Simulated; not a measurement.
## CdBr2 (layers cut from the bulk crystal): band gap by G0W0 on PBEsol

Aim: the quasiparticle gap of CdBr2 (layers cut from the bulk crystal), starting from PBEsol.

Calculated with an electronic-structure code; PBEsol, then G0W0 on it, plane waves, PAW.

## 1. Set-up

The cell holds 3 atoms: 2 Br and 1 Cd. Cell: a = 3.985 Å, b = 3.985 Å, c = 33.500 Å, α = 90.0°, β = 90.0°, γ = 120.0°. It derives from CdBr2. Vacuum lies along c.

The start is a generated structure, not a measured one. The default PAW set here is soft_2. Its files were made with PBE. The Coulomb interaction is cut off across the vacuum.

## 2. Relaxing the structure

A relaxation at this level of theory: leftover forces would pass straight into the levels.

This step: DFT, PBEsol-D3(BJ), plane waves, PAW.

input.yaml

```yaml
crystal:
  lattice:
    - [3.985, 0.0, 0.0]
    - [-1.9925, 3.4511112341, 0.0]
    - [0.0, 0.0, 33.5]
  atoms:
    - { symbol: Br, position: [0.0, 0.0, 0.4531305952] }
    - { symbol: Cd, position: [0.33333333, 0.66666667, 0.5] }
    - { symbol: Br, position: [0.66666667, 0.33333333, 0.5468694048] }
  periodic: [true, true, false]
kpoints:
  mp_grid: { grid: [6, 6, 1] }
hamiltonian:
  xc: pbesol
  dispersion: d3bj
scf:
  occupations: { method: fermi_dirac, width: 0.02 }
relax:
  f_tol: 0.01
  max_steps: 100
  cell: {}
```

Launch:

```console
> dft run input.yaml --threads 4 --pin off --max-ram 17510MiB --backend cpu --events-out ev --progress --plain --runs-dir out
```

Numbers of over 12 decimals in the logs are rounded to 6 here.

The log of the run:

```text
Engine: dft, aarch64-unknown-linux-gnu
Pseudopotentials: kind: paw
Pseudopotential: Br, paw, valence charge 7, recommended cutoff 420 eV (normal), Br.paw
Pseudopotential: Cd, paw, valence charge 20, recommended cutoff 420 eV (normal), Cd.paw
Functional definition: PBEsol
  exchange = pbesol_x
  correlation = pbesol_c
Crystal: 3 atoms, lattice volume = 460.715 Å³
Basis set: ecut = 420 eV, 9063 PW (Γ), exchange–correlation on 54×54×450 points (8 copies of the dense FFT grid, shifted against one another)
Bands: 21, of which v1, the nominal top of the filled ones, is band 17 counted from 1 (16 counted from 0)
Symmetry: 12 space group operations
Space group: P-3m1 (ITA 164), of the structure as read, at distance tolerance 7.7e-5 Å
k-points: 7 of 36
Non-local potential: Br, projectors of the file, l = 0: 2, l = 1: 2, l = 2: 2
Non-local potential: Cd, projectors of the file, l = 0: 3, l = 1: 2, l = 2: 2, l = 3: 1
PAW form: soft (Blöchl's): semilocal exchange-correlation on the pseudo side does not see the compensation charge
PAW frozen core: Br, regenerated for the run's functional, and the local potential with it (the file was generated under x = pbe(κ = 0.804, μ = 0.219515), c = pbe(β = 0.066725))
PAW frozen core: Cd, regenerated for the run's functional, and the local potential with it (the file was generated under x = pbe(κ = 0.804, μ = 0.219515), c = pbe(β = 0.066725))
PAW one-centre angular grid: Br, 110 points (default); XC on 64 Gauss nodes
PAW one-centre angular grid: Cd, 590 points (default); XC on 64 Gauss nodes
Initial density: superposition of atomic densities (neutral atoms: chi_scale 0, normalization atom), corrected by the library's trained network
Initial wavefunctions: pseudopotential atomic-orbital guess
Functional: x = pbesol(κ = 0.804, μ = 0.123457), c = pbesol(β = 0.046)
SCF iter   1: F=—  HF=-13660.041883 eV  |F-HF|=—  |Δ(HF+E_count)|=         —  Δρ=1.49e-3  dr2=1.29e-2  ethr=1.77e-3  ⟨swp⟩=18.7  Hψ=1326  notcnv=0
preconditioner: auto → Resta (q_TF=auto, 1.767 Å⁻¹)  ε∞=1.6  [insulator: Δε(μ)=3.239 eV  Ē_g=11.767 eV  σ=0.020 eV  W_gap=1.00  n_scr=18 (ndim 8)  ℏωp=8.8 eV  f_vac=0.794  D(μ)=0.00/eV (n_scr^D=0)  ε∞_Penn≈1.6  vacuum switching on, ρ_ref=1.0e-2 e/Å³]
SCF iter   2: F=—  HF=-13660.040019 eV  |F-HF|=—  |Δ(HF+E_count)|=   1.86e-3  Δρ=4.94e-4  dr2=8.72e-4  ethr=3.80e-5  ⟨swp⟩=4.3  Hψ=453  notcnv=0
SCF iter   3: F=—  HF=-13660.040084 eV  |F-HF|=—  |Δ(HF+E_count)|=   6.45e-5  Δρ=1.68e-4  dr2=1.01e-4  ethr=2.57e-6  ⟨swp⟩=3.6  Hψ=344  notcnv=0
SCF iter   4: F=—  HF=-13660.040138 eV  |F-HF|=—  |Δ(HF+E_count)|=   5.44e-5  Δρ=4.85e-5  dr2=1.17e-5  ethr=2.97e-7  ⟨swp⟩=3.3  Hψ=247  notcnv=0
SCF iter   5: F=—  HF=-13660.040121 eV  |F-HF|=—  |Δ(HF+E_count)|=   1.73e-5  Δρ=9.84e-6  dr2=4.12e-7  ethr=3.45e-8  ⟨swp⟩=2.9  Hψ=303  notcnv=0
SCF iter   6: F=-13660.040121 eV  HF=-13660.040121 eV  |F-HF|=2.96e-8  |Δ(HF+E_count)|=   2.54e-7  Δρ=2.59e-6  dr2=2.06e-8  ethr=2.94e-10  ⟨swp⟩=6.9  Hψ=731  notcnv=0
SCF 1 converged in 6 iterations: F = -13660.040121 eV  dr2 = 2.06e-8
  greatest PAW one-centre occupation: 1.000 electrons in one spin orbital (limit 2), on the Cd atom at site 1 (counted from 0), in its partial waves of l = 0
relax step   1: F+E_penalty+E_count = -13660.04012096 eV  Δ(F+E_penalty+E_count) = +0.000e0 eV  max|allowed force component| = 1.673e-1 eV/Å  Δτ_max = 0.0000 Å  P = -1.043 N/m  Ω = 460.715 Å³  fix = [c, alpha, beta]  reactions: c +0.000 N/m  (6 SCF iters, dr2 threshold 1.00e-7 eV, accepted)
[...]
relax step   2: F+E_penalty+E_count = -13660.04827394 eV  Δ(F+E_penalty+E_count) = -8.153e-3 eV  max|allowed force component| = 1.446e-1 eV/Å  Δτ_max = 0.0409 Å  P = -0.061 N/m  Ω = 454.297 Å³  energy of the carried Pulay correction = +1.748e-4 eV  fix = [c, alpha, beta]  reactions: c -0.000 N/m  (5 SCF iters, dr2 threshold 3.00e-7 eV, accepted)
[...]
relax step   3: F+E_penalty+E_count = -13660.05409795 eV  Δ(F+E_penalty+E_count) = -5.824e-3 eV  max|allowed force component| = 2.340e-2 eV/Å  Δτ_max = 0.0287 Å  P = -0.198 N/m  Ω = 450.597 Å³  energy of the carried Pulay correction = +2.767e-4 eV  fix = [c, alpha, beta]  reactions: c -0.000 N/m  (5 SCF iters, dr2 threshold 3.00e-7 eV, accepted)
[...]
relax step   4: F+E_penalty+E_count = -13660.05568767 eV  Δ(F+E_penalty+E_count) = -1.590e-3 eV  max|allowed force component| = 8.140e-3 eV/Å  Δτ_max = 0.0165 Å  P = -0.057 N/m  Ω = 445.596 Å³  energy of the carried Pulay correction = +4.157e-4 eV  fix = [c, alpha, beta]  reactions: c -0.000 N/m  (5 SCF iters, dr2 threshold 5.70e-8 eV, accepted)
[...]
relax step   5: F+E_penalty+E_count = -13660.05575117 eV  Δ(F+E_penalty+E_count) = -6.350e-5 eV  max|allowed force component| = 1.551e-3 eV/Å  Δτ_max = 0.0007 Å  P = -0.005 N/m  Ω = 444.778 Å³  energy of the carried Pulay correction = +4.386e-4 eV  fix = [c, alpha, beta]  reactions: c -0.000 N/m  (4 SCF iters, dr2 threshold 4.70e-9 eV, accepted)
[...]
relax step   6: F+E_penalty+E_count = -13660.05527488 eV  Δ(F+E_penalty+E_count) = +4.763e-4 eV  max|allowed force component| = 1.474e-3 eV/Å  Δτ_max = 0.0000 Å  P = -0.003 N/m  Ω = 444.778 Å³  fix = [c, alpha, beta]  reactions: c -0.000 N/m  stress off target by 3.03e-3 N/m on what of the cell is left free  SCF on the basis re-selected at this cell (its energy is not comparable with the rows above)  (6 SCF iters)
basis re-selected at this cell: Δ(F+E_penalty+E_count) = +4.763e-4 eV, ΔP = +0.002 N/m vs the last step (what re-selecting the basis moved, of the pressure what is left beyond the Pulay correction that the steps carried, after the strain that the cell walked since its last selection, with what the two solves' SCF thresholds leave and, on support functions, any second-order correction that the steps lacked; it is no m [...]
SCF converged after 6 iterations
Free energy (F): -13660.055275 eV
Harris-Foulkes:  -13660.055275 eV  (|F-HF|=8.55e-11)
Internal energy: -13660.055275 eV  (E = F + TS)
E sigma→0 (E₀):  -13660.055275 eV
Fermi energy:    -5.412012 eV
--- Per-component energies (eV) ---
  E_band       = -952.505619
  E_kinetic    = 771.420655
  E_local      = -59915.248985  (includes V_loc(G=0)·N_el)
  E_nonlocal   = 179.442457
  E_hartree    = 29502.374662
  E_xc         = -697.502352
  E_vxc        = -427.391586  (∫ρ·V_xc dr)
  E_paw        = -8421.249840  (= ΣΔE_a)
  E_vpaw       = -565.477491  (= ΣTr[D̂ρ^β])
  E_aug_tail   = 0.000012  (compensation charges beyond the density's cutoff)
  E_ewald      = 24920.677034
  E_disp       = -0.495417  (pairwise vdW)
  E_core_change = 0.526500  (= ΣΔE_core)
  E_smearing   = -0.000000  (= −TS)
  E_closure    = 0.000000  (closes the sum)
  Σ components = -13660.055275   (vs F -13660.055275, Δ=0.00e0)
--- Forces (eV/Å), atoms counted from 1 ---
  atom   1  Br     0.00000000    -0.00000000     0.00147378
  atom   2  Cd     0.00000000     0.00000000     0.00000000
  atom   3  Br    -0.00000000     0.00000000    -0.00147378
  max |Σ_I F_I| component: 0.00e0 eV/Å
--- 2D stress c σ (N/m, compression-positive) ---
       -0.003029      -0.000000       0.000000
        0.000000      -0.003029       0.000000
        0.000000       0.000000      -0.000000
  P = ½ c Tr σ = -0.0030 N/m
--- Relaxed structure (5 steps of the walk, 5 accepted, 1 SCFs on fresh bases) ---
  F+E_penalty+E_count = -13660.05527488 eV   max|allowed force component| = 1.474e-3 eV/Å   (the final SCF, on the basis selected at the relaxed cell)
  cell:  # Å, volume = 444.7776 Å³
    - [3.915468, 0, 0]
    - [-1.957734, 3.390895, 0]
    - [0, 0, 33.5]
  atoms:
    - { symbol: Br, position: [0, 0, 0.452981] }
    - { symbol: Cd, position: [0.333333, 0.666667, 0.5] }
    - { symbol: Br, position: [0.666667, 0.333333, 0.547019] }
```

It took 5.8 s on 4 threads of Arm Neoverse V2, shared host; peak memory 0.65 GiB; 20 s of CPU time.

Step by step:

| step | energy less that of the first step (eV) | largest force component (eV/Å) | volume (Å³) |
| --- | --- | --- | --- |
| 1 | 0.0000 | 0.1673 | 460.71 |
| 2 | -0.0082 | 0.1446 | 454.30 |
| 3 | -0.0140 | 0.0234 | 450.60 |
| 4 | -0.0156 | 0.0081 | 445.60 |
| 5 | -0.0156 | 0.0016 | 444.78 |
| 6* | -0.0152 | 0.0015 | 444.78 |

Relaxation steps marked * repeat the geometry before them on a plane-wave basis chosen anew for their cell, so energy and pressure can jump there.

Forces are held to the 12 operations that the run works with; a distortion that breaks them can't arise in this run.

| cell as run | before | after | change |
| --- | --- | --- | --- |
| a (Å) | 3.985 | 3.915 | -1.7 % |
| b (Å) | 3.985 | 3.915 | -1.7 % |

Final coordinates:

```xyz
3
Lattice="3.9155 0.0000 0.0000 -1.9577 3.3909 0.0000 0.0000 0.0000 33.5000" Properties=species:S:1:pos:R:3
Br    0.0000    0.0000   15.1749
Cd    0.0000    2.2606   16.7500
Br    1.9577    1.1303   18.3251
```

## 3. Bands along the symmetry lines

The cheap functional maps the bands first; the places of the edges decide which points the dearer methods must see.

This step: DFT, PBEsol, plane waves, PAW.

The cell differs from the one that the last finished run ended in (c 33.500 → 29.500 Å).

input.yaml

```yaml
crystal:
  lattice:
    - [3.9154684007, 0.0, 0.0]
    - [-1.9577342004, 3.3908951027, 0.0]
    - [0.0, 0.0, 29.5]
  atoms:
    - { symbol: Br, position: [0.0, 0.0, 0.446605206] }
    - { symbol: Cd, position: [0.3333333333, 0.6666666667, 0.5] }
    - { symbol: Br, position: [0.6666666667, 0.3333333333, 0.553394794] }
  periodic: [true, true, false]
kpoints:
  mp_grid: { grid: [6, 6, 1] }
  band_path:
    path:
      - [0, 0, 0]
      - [0.5, 0, 0]
      - [0.3333333333333, 0.3333333333333, 0]
      - [0, 0, 0]
    npoints: 10
hamiltonian:
  xc: pbesol
scf:
  occupations: { method: fermi_dirac, width: 0.02 }
  n_extra_bands: 5
output:
  eigenvalues: true
  forces: true
  stress: true
  write_density: true
  write_potential: true
  elf: true
  volumetric_format: npy
```

The log of the run:

```text
[...]
Crystal: 3 atoms, lattice volume = 391.670 Å³
Basis set: ecut = 420 eV, 7755 PW (Γ), exchange–correlation on 54×54×400 points (8 copies of the dense FFT grid, shifted against one another)
Bands: 22, of which v1, the nominal top of the filled ones, is band 17 counted from 1 (16 counted from 0)
Symmetry: 12 space group operations
[...]
k-points: 7 of 36
[...]
SCF iter   1: F=—  HF=-13659.561285 eV  |F-HF|=—  |Δ(HF+E_count)|=         —  Δρ=1.63e-3  dr2=1.28e-2  ethr=1.77e-3  ⟨swp⟩=18.9  Hψ=1431  notcnv=0
[...]
SCF iter   7: F=-13659.559853 eV  HF=-13659.559853 eV  |F-HF|=1.11e-9  |Δ(HF+E_count)|=   6.00e-8  Δρ=1.17e-6  dr2=2.72e-9  ethr=2.94e-10  ⟨swp⟩=12.3  Hψ=1268  notcnv=0
SCF 1 converged in 7 iterations: F = -13659.559853 eV  dr2 = 2.72e-9
[...]
NSCF: frozen V_eff on 31 k-points
SCF converged after 7 iterations
Free energy (F): -13659.559853 eV
[...]
Internal energy: -13659.559853 eV  (E = F + TS)
E sigma→0 (E₀):  -13659.559853 eV
Fermi energy:    -5.412004 eV
[...]
--- Forces (eV/Å), atoms counted from 1 ---
  atom   1  Br    -0.00000000    -0.00000000    -0.03374790
  atom   2  Cd     0.00000000     0.00000000     0.00000000
  atom   3  Br     0.00000000     0.00000000     0.03374790
  max |Σ_I F_I| component: 1.85e-17 eV/Å
--- 2D stress c σ (N/m, compression-positive) ---
        0.598286       0.000000       0.000000
        0.000000       0.598286       0.000000
        0.000000       0.000000       0.000000
  P = ½ c Tr σ = 0.5983 N/m
--- Band table (eV; the first three rows and the last of 7) ---
  k-point 0: bands = [... 13 lower, -7.5651, -7.5651, -7.0970, -7.0970, -3.7458, -1.8499 (-1.8498°), -0.2707 (-0.2802°), -0.1610, ... 1 higher]
  k-point 1: bands = [... 13 lower, -7.9354, -7.8266, -7.7588, -7.1449, -3.0352, -0.9827 (-0.9827°), -0.1691 (-0.1704°), 0.0268, ... 1 higher]
  k-point 2: bands = [... 13 lower, -8.5887, -8.3105, -7.5967, -7.2322, -2.9673, -1.0534, 0.6095 (0.6093°), 0.9201, ... 1 higher]
  k-point 6: bands = [... 13 lower, -9.4581, -9.1787, -7.6421, -7.6421, -2.6607, 0.2222, 0.2222, 2.1261, ... 1 higher]
  ° read free of the cell's end (the report's vacuum.weakly_bound_levels)
```

The job ended after 2.7 s (4 threads; peak memory 0.6 GiB).

This step gave:

| Property | Result |
| --- | --- |
| filled bands | 17 |
| gap | 3.351 eV |
| valence top at | Γ |
| conduction bottom at | Γ |
| least direct gap | 3.351 eV |
| cell height | 29.5 Å |
| thickness between outer atoms | 3.150 Å |
| ionisation potential (top face) | 7.097 eV |
| electron affinity (top face) | 3.746 eV |

The gap is direct, at Γ.

The electronic bands at the labelled points (eV, zero at the top of the highest nominally filled band):

| point | band 14 | band 15 | band 16 | band 17 | band 18 | band 19 | band 20 | band 21 |
| --- | --- | --- | --- | --- | --- | --- | --- | --- |
| Γ | -0.47 | -0.47 | 0.00 | 0.00 | 3.35 | 5.25 | 6.83 | 6.94 |
| halfway | -1.22 | -0.98 | -0.63 | -0.09 | 4.30 | 6.10 | 7.43 | 7.45 |
| M | -1.59 | -1.44 | -0.39 | -0.18 | 3.76 | 5.97 | 7.91 | 7.95 |
| halfway | -1.91 | -1.66 | -0.52 | -0.39 | 4.17 | 6.67 | 7.79 | 8.36 |
| K | -2.36 | -2.08 | -0.55 | -0.55 | 4.44 | 7.32 | 7.32 | 9.22 |
| halfway | -1.71 | -0.97 | -0.52 | -0.37 | 4.47 | 6.77 | 7.05 | 7.76 |
| Γ | -0.47 | -0.47 | 0.00 | 0.00 | 3.35 | 5.25 | 6.83 | 6.94 |

ELF in the ca plane at fractional y = 0.000, with atoms of Br within 0.2 Å of it. It is the smooth field of the valence electrons, not physical close to the nuclei.

Ten even steps from '0' (0.00) to '9' (0.89), each cell a mean:
```
00000000000000258993049830000000000000000000
00000000000000147999899620011110000000000000
00000000000000024689985211135543100000000000
00000000000000001234431111257876420000000000
00000000000000000000001111268887521000000000
00000000000000000011111111258887420000000000
00000000000000012467763111246765310000000000
00000000000000136899997410123321000000000000
00000000000000247997479730000000000000000000
00000000000001258991028840000000000000000000
```
Columns run along c (16.0 Å, from fractional 0.20 to 0.74 of the cell), rows up along a (3.9 Å). Atoms in or near the plane, at fractional coordinates: Br at (0.45, 0.00).

Electrostatic potential energy in the ca plane at fractional y = 0.000, with atoms of Br within 0.2 Å of it. With pseudopotentials it is smooth inside the atoms' cores, unlike the true potential.

Ten even steps from '0' (-33 eV) to '9' (0 eV), each cell a mean:
```
99999999999999999710002799999999999999999999
99999999999999999851016899999999999999999999
99999999999999999987778888899999999999999999
99999999999999999999998877888899999999999999
99999999999999999999998777787889999999999999
99999999999999999999998777888889999999999999
99999999999999999998888888888899999999999999
99999999999999999974357888999999999999999999
99999999999999999830004899999999999999999999
99999999999999999700001799999999999999999999
```
Columns run along c (16.0 Å, from fractional 0.20 to 0.74 of the cell; values clipped at the 3rd and 97th percentile), rows up along a (3.9 Å). Atoms in or near the plane, at fractional coordinates: Br at (0.45, 0.00).

(Part 1 of 2 ends here.)

[Paths, hosts, dates, memory and timing lines, banners, echoed tables and standing remarks are left out of the program output.]

[Logs are printed without paths, hosts, clocks, repeated set-up lines and the standing remarks that a program may print on its own settings, such as how far it seeks lower states.]

[Runs of the session that timed out or met a known fault of the program may be left out.]

[Cells called generated may have been cut or substituted from an entry of the Crystallography Open Database or the Materials Project.]

[Hosts, paths, dates, database ids (printed as entryN), source tags and the programs' standing remarks are cut or masked in the printed files.]
